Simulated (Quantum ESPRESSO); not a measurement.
# GaN: band edges against volume, part 2 of 3

How do the gap and the masses of GaN follow its volume? The cell was relaxed beforehand at this level; its volume lies 6.0 % under that of the starting entry.

Quantum ESPRESSO 7.5; DFT LDA, scalar-relativistic, plane waves, GBRV ultrasoft pseudopotentials.

So far, gap (eV): step 4 (band edges, V/V0 = 1) 0.566; step 6 (cell volume -2.0 %) 0.697; step 8 (cell volume +2.0 %) 0.440.

## 10. Band edges, V/V0 = 0.96

bands.in reads:

```
 &control
  verbosity = 'high'
    calculation='bands',
    prefix='x',
    outdir='./tmp',
    pseudo_dir='./pseudo',
 /
 &system
  nbnd = 20
    ibrav=0,
    nat=2,
    ntyp=2,
    ecutwfc=45.0,
    ecutrho=270.0,
    occupations='smearing',
    smearing='gaussian',
    degauss=0.001,
 /
 &electrons
  diago_full_acc = .true.
  diago_thr_init = 1.0d-9
    conv_thr=1.0d-10,
    mixing_beta=0.7,
    electron_maxstep=100,
 /
ATOMIC_SPECIES
 Ga     69.7230  Ga.upf
 N      14.0070  N.upf
CELL_PARAMETERS angstrom
     0.000000000    2.063481255    2.063481255
     2.063481255    0.000000000    2.063481255
     2.063481255    2.063481255    0.000000000
ATOMIC_POSITIONS crystal
 Ga     0.000000000   0.000000000   0.000000000
 N      0.500000000   0.500000000   0.500000000
K_POINTS crystal
 106
   0.000000000  0.500000000  0.500000000 1
   0.000000000  0.513136530  0.513136530 1
   0.013136530  0.500000000  0.513136530 1
   0.013136530  0.513136530  0.500000000 1
   0.009288929  0.509288929  0.518577858 1
  -0.009288929  0.509288929  0.500000000 1
   0.009288929  0.518577858  0.509288929 1
  -0.009288929  0.500000000  0.509288929 1
      [... 98 more points cut here ...]
```

On the command line:

```console
$ OMP_NUM_THREADS=1 mpirun -n 4 pw.x -nk 4 -in bands.in > bands.out
```

Log:

```text
[banner, memory and clock lines left out]
Program PWSCF v.7.5

     Atomic positions and unit cell read from directory:
     ./tmp/x.save/

     Message from routine setup:
     using ibrav=0 with symmetry is DISCOURAGED, use correct ibrav instead

     G-vector sticks info

     bravais-lattice index     =            0
     lattice parameter (alat)  =       5.5146  a.u.
     unit-cell volume          =     118.5846 (a.u.)^3
     number of atoms/cell      =            2
     number of atomic types    =            2
     number of electrons       =        24.00
[...]
30.9365  44.1037  44.5135  45.9726

          k = 0.7071 0.0186-0.0000 (   616 PWs)   bands (ev):

[...]
30.9536  44.2010  44.5136  45.5262

          k = 0.7071 0.0000 0.0186 (   616 PWs)   bands (ev):

[...]
30.9536  44.2010  44.5136  45.5262

     [... levels at further points cut ...]
          k = 0.0215 0.2303-0.2732 (   603 PWs)   bands (ev):

   -77.3314 -77.3294 -77.3285  -0.6289   1.5246   1.5568   1.5737   1.7430
     1.9571  10.7946  13.2496  15.6481  22.3828  24.7546  25.8715  26.9862
    32.3405  34.8649  36.6573  41.3705

     XML data file, pseudopotentials, collected wavefunctions
```

Elapsed: 3.6 s, on 4 MPI ranks of Arm Neoverse V2, shared host; peak memory 0.19 GiB; 14 s of CPU time.

Principal masses from central differences at 0.008 and 0.03 1/Å; none where several bands meet, where no mass tensor could be fitted or where the gap at the point is too small for a parabola; 0.04 and 0.08 1/Å away from Γ, extrapolated to zero step, since the plane-wave count jumps with k. Band extrema:

| band | point | k1 | k2 | k3 | valleys in the zone | degeneracy | E - E_VBM (eV) | direct gap there (eV) | m1 (m_e) | m2 (m_e) | m3 (m_e) | DOS mass of one valley (m_e) | conductivity mass (m_e) | non-parabolicity (1/eV) |
| --- | --- | --- | --- | --- | --- | --- | --- | --- | --- | --- | --- | --- | --- | --- |
| conduction | X | 0 | 0.5 | 0.5 | 3 | 1 | 0.834 | 4.201 | 0.192 | 0.192 | 0.495 | 0.263 | 0.241 | - |
| valence | Γ-K 0.47 | 0 | -0.178 | 0.178 | 12 | 1 | 0 | 6.686 | 0.278 | 1 | 4.73 | 1.1 | 0.624 | - |

The gap is 0.834 eV, +268 meV against the first member of the series.

## 11. Cell, V/V0 = 1.04

The cell differs from the one that the last finished run ended in (a 2.918 → 2.997 Å, b 2.918 → 2.997 Å, c 2.918 → 2.997 Å).

scf.in reads:

```
 &control
    calculation='scf',
    prefix='x',
    outdir='./tmp',
    pseudo_dir='./pseudo',
    tprnfor=.true.,
    tstress=.true.,
 /
 &system
    ibrav=0,
    nat=2,
    ntyp=2,
    ecutwfc=45.0,
    ecutrho=270.0,
    occupations='smearing',
    smearing='gaussian',
    degauss=0.001,
 /
 &electrons
    conv_thr=1.0d-10,
    mixing_beta=0.7,
    electron_maxstep=100,
 /
ATOMIC_SPECIES
 Ga     69.7230  Ga.upf
 N      14.0070  N.upf
CELL_PARAMETERS angstrom
     0.000000000    2.119277838    2.119277838
     2.119277838    0.000000000    2.119277838
     2.119277838    2.119277838    0.000000000
ATOMIC_POSITIONS crystal
 Ga     0.000000000   0.000000000   0.000000000
 N      0.500000000   0.500000000   0.500000000
K_POINTS automatic
 12 12 12 0 0 0
```

On the command line:

```console
$ OMP_NUM_THREADS=1 mpirun -n 4 pw.x -nk 4 -in scf.in > scf.out
```

Log:

```text
[banner, memory and clock lines left out]
Program PWSCF v.7.5

     Message from routine setup:
     using ibrav=0 with symmetry is DISCOURAGED, use correct ibrav instead

     G-vector sticks info

     bravais-lattice index     =            0
     lattice parameter (alat)  =       5.6637  a.u.
     unit-cell volume          =     128.4666 (a.u.)^3
     number of atoms/cell      =            2
     number of atomic types    =            2
[...]
Total force =     0.000000     Total SCF correction =     0.000000

     Computing stress (Cartesian axis) and pressure

          total   stress  (Ry/bohr**3)                   (kbar)     P=      -92.14
  -0.00062632  -0.00000000  -0.00000000          -92.14       -0.00       -0.00
  -0.00000000  -0.00062632  -0.00000000           -0.00      -92.14       -0.00
  -0.00000000  -0.00000000  -0.00062632           -0.00       -0.00      -92.14

     XML data file, charge density, pseudopotentials, collected wavefunctions
[key lines of the parts left out:]
!    total energy              =    -435.15022034 Ry
the Fermi energy is    14.2193 ev
convergence has been achieved in  10 iterations
```

The job ended after 3.7 s (4 MPI ranks; peak memory 0.19 GiB; 14 s of CPU time).

The pressure is -9.21 GPa.

The run ends at a pressure of -9.21 GPa.

## 12. Band edges, V/V0 = 1.04

bands.in reads:

```
 &control
  verbosity = 'high'
    calculation='bands',
    prefix='x',
    outdir='./tmp',
    pseudo_dir='./pseudo',
 /
 &system
  nbnd = 20
    ibrav=0,
    nat=2,
    ntyp=2,
    ecutwfc=45.0,
    ecutrho=270.0,
    occupations='smearing',
    smearing='gaussian',
    degauss=0.001,
 /
 &electrons
  diago_full_acc = .true.
  diago_thr_init = 1.0d-9
    conv_thr=1.0d-10,
    mixing_beta=0.7,
    electron_maxstep=100,
 /
ATOMIC_SPECIES
 Ga     69.7230  Ga.upf
 N      14.0070  N.upf
CELL_PARAMETERS angstrom
     0.000000000    2.119277838    2.119277838
     2.119277838    0.000000000    2.119277838
     2.119277838    2.119277838    0.000000000
ATOMIC_POSITIONS crystal
 Ga     0.000000000   0.000000000   0.000000000
 N      0.500000000   0.500000000   0.500000000
K_POINTS crystal
 106
   0.000000000  0.500000000  0.500000000 1
   0.000000000  0.513491742  0.513491742 1
   0.013491742  0.500000000  0.513491742 1
   0.013491742  0.513491742  0.500000000 1
   0.009540102  0.509540102  0.519080204 1
  -0.009540102  0.509540102  0.500000000 1
   0.009540102  0.519080204  0.509540102 1
  -0.009540102  0.500000000  0.509540102 1
      [... 98 more points cut here ...]
```

On the command line:

```console
$ OMP_NUM_THREADS=1 mpirun -n 4 pw.x -nk 4 -in bands.in > bands.out
```

Log:

```text
[banner, memory and clock lines left out]
Program PWSCF v.7.5

     Atomic positions and unit cell read from directory:
     ./tmp/x.save/

     Message from routine setup:
     using ibrav=0 with symmetry is DISCOURAGED, use correct ibrav instead

     G-vector sticks info

     bravais-lattice index     =            0
     lattice parameter (alat)  =       5.6637  a.u.
     unit-cell volume          =     128.4666 (a.u.)^3
     number of atoms/cell      =            2
     number of atomic types    =            2
     number of electrons       =        24.00
[...]
28.2927  41.0227  41.2444  43.3757

          k = 0.7071 0.0191-0.0000 (   646 PWs)   bands (ev):

[...]
28.3096  41.0230  41.3265  42.9003

          k = 0.7071-0.0000 0.0191 (   646 PWs)   bands (ev):

[...]
28.3096  41.0230  41.3265  42.9003

     [... levels at further points cut ...]
          k = 0.0220 0.2267-0.2708 (   645 PWs)   bands (ev):

   -78.9749 -78.9743 -78.9732  -1.5648  -0.0149   0.0004   0.0119   0.1376
     0.3359   9.3531  11.9222  14.0630  19.9598  22.6093  23.9545  24.7677
    30.1260  32.2312  34.0838  38.4959

     XML data file, pseudopotentials, collected wavefunctions
```

Elapsed: 3.7 s, on 4 MPI ranks; peak memory 0.19 GiB; 14 s of CPU time.

Principal masses from central differences at 0.008 and 0.03 1/Å; none where several bands meet, where no mass tensor could be fitted or where the gap at the point is too small for a parabola; 0.04 and 0.08 1/Å away from Γ, extrapolated to zero step, since the plane-wave count jumps with k. Band extrema:

| band | point | k1 | k2 | k3 | valleys in the zone | degeneracy | E - E_VBM (eV) | direct gap there (eV) | m1 (m_e) | m2 (m_e) | m3 (m_e) | DOS mass of one valley (m_e) | conductivity mass (m_e) | non-parabolicity (1/eV) |
| --- | --- | --- | --- | --- | --- | --- | --- | --- | --- | --- | --- | --- | --- | --- |
| conduction | X | 0 | 0.5 | 0.5 | 3 | 1 | 0.318 | 3.375 | 0.17 | 0.17 | 0.463 | 0.237 | 0.216 | - |
| valence | Γ-K 0.47 | 0 | -0.1759 | 0.1759 | 12 | 1 | 0 | 5.848 | 0.281 | 1.09 | 4.32 | 1.1 | 0.638 | - |

The gap is 0.318 eV, -248 meV against the first member of the series.

## 13. Cell, V/V0 = 0.94

The cell differs from the one that the last finished run ended in (a 2.997 → 2.898 Å, b 2.997 → 2.898 Å, c 2.997 → 2.898 Å).

Changes to scf.in since step 11:

```diff
@@ -27,5 +27,5 @@
 CELL_PARAMETERS angstrom
-     0.000000000    2.119277838    2.119277838
-     2.119277838    0.000000000    2.119277838
-     2.119277838    2.119277838    0.000000000
+     0.000000000    2.049050844    2.049050844
+     2.049050844    0.000000000    2.049050844
+     2.049050844    2.049050844    0.000000000
 ATOMIC_POSITIONS crystal
```

On the command line:

```console
$ OMP_NUM_THREADS=1 mpirun -n 4 pw.x -nk 4 -in scf.in > scf.out
```

Log:

```text
[banner, memory and clock lines left out]
Program PWSCF v.7.5

     Message from routine setup:
     using ibrav=0 with symmetry is DISCOURAGED, use correct ibrav instead

     G-vector sticks info

     bravais-lattice index     =            0
     lattice parameter (alat)  =       5.4760  a.u.
     unit-cell volume          =     116.1141 (a.u.)^3
     number of atoms/cell      =            2
     number of atomic types    =            2
[...]
Total force =     0.000000     Total SCF correction =     0.000000

     Computing stress (Cartesian axis) and pressure

          total   stress  (Ry/bohr**3)                   (kbar)     P=      176.70
   0.00120116  -0.00000000  -0.00000000          176.70       -0.00       -0.00
  -0.00000000   0.00120116  -0.00000000           -0.00      176.70       -0.00
  -0.00000000  -0.00000000   0.00120116           -0.00       -0.00      176.70

     XML data file, charge density, pseudopotentials, collected wavefunctions
[key lines of the parts left out:]
!    total energy              =    -435.14674819 Ry
the Fermi energy is    16.5022 ev
convergence has been achieved in   9 iterations
```

Elapsed: 3.3 s, on 4 MPI ranks; peak memory 0.19 GiB; 13 s of CPU time.

The pressure is 17.67 GPa.

The run ends at a pressure of 17.67 GPa.

## 14. Band edges, V/V0 = 0.94

bands.in reads:

```
 &control
  verbosity = 'high'
    calculation='bands',
    prefix='x',
    outdir='./tmp',
    pseudo_dir='./pseudo',
 /
 &system
  nbnd = 20
    ibrav=0,
    nat=2,
    ntyp=2,
    ecutwfc=45.0,
    ecutrho=270.0,
    occupations='smearing',
    smearing='gaussian',
    degauss=0.001,
 /
 &electrons
  diago_full_acc = .true.
  diago_thr_init = 1.0d-9
    conv_thr=1.0d-10,
    mixing_beta=0.7,
    electron_maxstep=100,
 /
ATOMIC_SPECIES
 Ga     69.7230  Ga.upf
 N      14.0070  N.upf
CELL_PARAMETERS angstrom
     0.000000000    2.049050844    2.049050844
     2.049050844    0.000000000    2.049050844
     2.049050844    2.049050844    0.000000000
ATOMIC_POSITIONS crystal
 Ga     0.000000000   0.000000000   0.000000000
 N      0.500000000   0.500000000   0.500000000
K_POINTS crystal
 106
   0.000000000  0.500000000  0.500000000 1
   0.000000000  0.513044663  0.513044663 1
   0.013044663  0.500000000  0.513044663 1
   0.013044663  0.513044663  0.500000000 1
   0.009223970  0.509223970  0.518447939 1
  -0.009223970  0.509223970  0.500000000 1
   0.009223970  0.518447939  0.509223970 1
  -0.009223970  0.500000000  0.509223970 1
      [... 98 more points cut here ...]
```

On the command line:

```console
$ OMP_NUM_THREADS=1 mpirun -n 4 pw.x -nk 4 -in bands.in > bands.out
```

Log:

```text
[banner, memory and clock lines left out]
Program PWSCF v.7.5

     Atomic positions and unit cell read from directory:
     ./tmp/x.save/

     Message from routine setup:
     using ibrav=0 with symmetry is DISCOURAGED, use correct ibrav instead

     G-vector sticks info

     bravais-lattice index     =            0
     lattice parameter (alat)  =       5.4760  a.u.
     unit-cell volume          =     116.1141 (a.u.)^3
     number of atoms/cell      =            2
     number of atomic types    =            2
     number of electrons       =        24.00
[...]
31.6629  44.8883  45.4737  46.6809

          k = 0.7071 0.0184 0.0000 (   588 PWs)   bands (ev):

[...]
31.6800  44.9909  45.4736  46.2395

          k = 0.7071 0.0000 0.0184 (   588 PWs)   bands (ev):

[...]
31.6800  44.9909  45.4736  46.2395

     [... levels at further points cut ...]
          k = 0.0213 0.2313-0.2739 (   590 PWs)   bands (ev):

   -76.8819 -76.8794 -76.8785  -0.3727   1.9427   1.9801   1.9987   2.1816
     2.4022  11.1908  13.6150  16.0860  23.0484  25.3457  26.3947  27.5959
    32.9445  35.5948  37.3654  42.1605

     XML data file, pseudopotentials, collected wavefunctions
```

Run time: 3.6 s. Hardware: 4 MPI ranks; peak memory 0.19 GiB.

Principal masses from central differences at 0.008 and 0.03 1/Å; none where several bands meet, where no mass tensor could be fitted or where the gap at the point is too small for a parabola; 0.04 and 0.08 1/Å away from Γ, extrapolated to zero step, since the plane-wave count jumps with k. Band extrema:

| band | point | k1 | k2 | k3 | valleys in the zone | degeneracy | E - E_VBM (eV) | direct gap there (eV) | m1 (m_e) | m2 (m_e) | m3 (m_e) | DOS mass of one valley (m_e) | conductivity mass (m_e) | non-parabolicity (1/eV) |
| --- | --- | --- | --- | --- | --- | --- | --- | --- | --- | --- | --- | --- | --- | --- |
| conduction | X | 0 | 0.5 | 0.5 | 3 | 1 | 0.9764 | 4.43 | 0.197 | 0.197 | 0.505 | 0.27 | 0.247 | - |
| valence | Γ-K 0.48 | 0 | -0.1786 | 0.1786 | 12 | 1 | 0 | 6.913 | 0.277 | 0.986 | 4.91 | 1.1 | 0.622 | - |

The gap is 0.976 eV, +411 meV against the first member of the series.

## 15. Cell, V/V0 = 1.06

The cell differs from the one that the last finished run ended in (a 2.898 → 3.016 Å, b 2.898 → 3.016 Å, c 2.898 → 3.016 Å).

Changes to scf.in since step 13:

```diff
@@ -27,5 +27,5 @@
 CELL_PARAMETERS angstrom
-     0.000000000    2.049050844    2.049050844
-     2.049050844    0.000000000    2.049050844
-     2.049050844    2.049050844    0.000000000
+     0.000000000    2.132776787    2.132776787
+     2.132776787    0.000000000    2.132776787
+     2.132776787    2.132776787    0.000000000
 ATOMIC_POSITIONS crystal
```

On the command line:

```console
$ OMP_NUM_THREADS=1 mpirun -n 4 pw.x -nk 4 -in scf.in > scf.out
```

Log:

```text
[banner, memory and clock lines left out]
Program PWSCF v.7.5

     Message from routine setup:
     using ibrav=0 with symmetry is DISCOURAGED, use correct ibrav instead

     G-vector sticks info

     bravais-lattice index     =            0
     lattice parameter (alat)  =       5.6998  a.u.
     unit-cell volume          =     130.9371 (a.u.)^3
     number of atoms/cell      =            2
     number of atomic types    =            2
[...]
Total force =     0.000000     Total SCF correction =     0.000000

     Computing stress (Cartesian axis) and pressure

          total   stress  (Ry/bohr**3)                   (kbar)     P=     -129.85
  -0.00088271   0.00000000   0.00000000         -129.85        0.00        0.00
   0.00000000  -0.00088271   0.00000000            0.00     -129.85        0.00
   0.00000000   0.00000000  -0.00088271            0.00        0.00     -129.85

     XML data file, charge density, pseudopotentials, collected wavefunctions
[key lines of the parts left out:]
!    total energy              =    -435.14853472 Ry
the Fermi energy is    13.8711 ev
convergence has been achieved in   9 iterations
```

Wall time 3.3 s (4 MPI ranks); peak memory 0.19 GiB; 13 s of CPU time.

The pressure is -12.98 GPa.

The run ends at a pressure of -12.98 GPa.

## 16. Band edges, V/V0 = 1.06

bands.in reads:

```
 &control
  verbosity = 'high'
    calculation='bands',
    prefix='x',
    outdir='./tmp',
    pseudo_dir='./pseudo',
 /
 &system
  nbnd = 20
    ibrav=0,
    nat=2,
    ntyp=2,
    ecutwfc=45.0,
    ecutrho=270.0,
    occupations='smearing',
    smearing='gaussian',
    degauss=0.001,
 /
 &electrons
  diago_full_acc = .true.
  diago_thr_init = 1.0d-9
    conv_thr=1.0d-10,
    mixing_beta=0.7,
    electron_maxstep=100,
 /
ATOMIC_SPECIES
 Ga     69.7230  Ga.upf
 N      14.0070  N.upf
CELL_PARAMETERS angstrom
     0.000000000    2.132776787    2.132776787
     2.132776787    0.000000000    2.132776787
     2.132776787    2.132776787    0.000000000
ATOMIC_POSITIONS crystal
 Ga     0.000000000   0.000000000   0.000000000
 N      0.500000000   0.500000000   0.500000000
K_POINTS crystal
 106
   0.000000000  0.500000000  0.500000000 1
   0.000000000  0.513577679  0.513577679 1
   0.013577679  0.500000000  0.513577679 1
   0.013577679  0.513577679  0.500000000 1
   0.009600869  0.509600869  0.519201737 1
  -0.009600869  0.509600869  0.500000000 1
   0.009600869  0.519201737  0.509600869 1
  -0.009600869  0.500000000  0.509600869 1
      [... 98 more points cut here ...]
```

On the command line:

```console
$ OMP_NUM_THREADS=1 mpirun -n 4 pw.x -nk 4 -in bands.in > bands.out
```

Log:

```text
[banner, memory and clock lines left out]
Program PWSCF v.7.5

     Atomic positions and unit cell read from directory:
     ./tmp/x.save/

     Message from routine setup:
     using ibrav=0 with symmetry is DISCOURAGED, use correct ibrav instead

     G-vector sticks info

     bravais-lattice index     =            0
     lattice parameter (alat)  =       5.6998  a.u.
     unit-cell volume          =     130.9371 (a.u.)^3
     number of atoms/cell      =            2
     number of atomic types    =            2
     number of electrons       =        24.00
[...]
27.6899  40.2281  40.5910  42.7792

          k = 0.7071 0.0192 0.0000 (   676 PWs)   bands (ev):

[...]
27.7069  40.2287  40.6702  42.2946

          k = 0.7071 0.0000 0.0192 (   676 PWs)   bands (ev):

[...]
27.7069  40.2287  40.6702  42.2946

     [... levels at further points cut ...]
          k = 0.0222 0.2260-0.2703 (   654 PWs)   bands (ev):

   -79.3510 -79.3505 -79.3495  -1.7799  -0.3695  -0.3577  -0.3471  -0.2301
    -0.0330   9.0240  11.6199  13.7036  19.4091  22.1206  23.5143  24.2618
    29.6172  31.6374  33.4983  37.8412

     XML data file, pseudopotentials, collected wavefunctions
```

The job ended after 3.6 s (4 MPI ranks; peak memory 0.19 GiB).

Principal masses from central differences at 0.008 and 0.03 1/Å; none where several bands meet, where no mass tensor could be fitted or where the gap at the point is too small for a parabola; 0.04 and 0.08 1/Å away from Γ, extrapolated to zero step, since the plane-wave count jumps with k. Band extrema:

```csv
band,point,k1,k2,k3,valleys in the zone,degeneracy,E - E_VBM (eV),direct gap there (eV),m1 (m_e),m2 (m_e),m3 (m_e),DOS mass of one valley (m_e),conductivity mass (m_e),non-parabolicity (1/eV)
conduction,X,0,0.5,0.5,3,1,0.201,3.188,0.165,0.165,0.454,0.231,0.209,-
valence,Γ-K 0.47,0,-0.1754,0.1754,12,1,0,5.657,0.283,1.11,4.29,1.1,0.642,-
```

The gap is 0.201 eV, -365 meV against the first member of the series.

## 17. Cell, V/V0 = 0.91

The cell differs from the one that the last finished run ended in (a 3.016 → 2.867 Å, b 3.016 → 2.867 Å, c 3.016 → 2.867 Å).

Changes to scf.in since step 15:

```diff
@@ -27,5 +27,5 @@
 CELL_PARAMETERS angstrom
-     0.000000000    2.132776787    2.132776787
-     2.132776787    0.000000000    2.132776787
-     2.132776787    2.132776787    0.000000000
+     0.000000000    2.027016331    2.027016331
+     2.027016331    0.000000000    2.027016331
+     2.027016331    2.027016331    0.000000000
 ATOMIC_POSITIONS crystal
```

On the command line:

```console
$ OMP_NUM_THREADS=1 mpirun -n 4 pw.x -nk 4 -in scf.in > scf.out
```

Log:

```text
[banner, memory and clock lines left out]
Program PWSCF v.7.5

     Message from routine setup:
     using ibrav=0 with symmetry is DISCOURAGED, use correct ibrav instead

     G-vector sticks info

     bravais-lattice index     =            0
     lattice parameter (alat)  =       5.4172  a.u.
     unit-cell volume          =     112.4083 (a.u.)^3
     number of atoms/cell      =            2
     number of atomic types    =            2
[...]
Total force =     0.000000     Total SCF correction =     0.000000

     Computing stress (Cartesian axis) and pressure

          total   stress  (Ry/bohr**3)                   (kbar)     P=      291.29
   0.00198018   0.00000000   0.00000000          291.29        0.00        0.00
   0.00000000   0.00198018   0.00000000            0.00      291.29        0.00
   0.00000000   0.00000000   0.00198018            0.00        0.00      291.29

     XML data file, charge density, pseudopotentials, collected wavefunctions
[key lines of the parts left out:]
!    total energy              =    -435.14058850 Ry
the Fermi energy is    17.5859 ev
convergence has been achieved in   9 iterations
```

Wall time 3.3 s (4 MPI ranks); peak memory 0.19 GiB; 13 s of CPU time.

The pressure is 29.13 GPa.

The run ends at a pressure of 29.13 GPa.

(Continued in part 3 of 3.)

[Launcher and loader lines and one remark on files are left out of these logs.]

[Logs are printed without paths, hosts, clocks, repeated set-up lines and the standing remarks that a program may print on its own settings, such as how far it seeks lower states.]

[Hosts, paths, dates, database ids (printed as entryN), source tags and the programs' standing remarks are cut or masked in the printed files.]
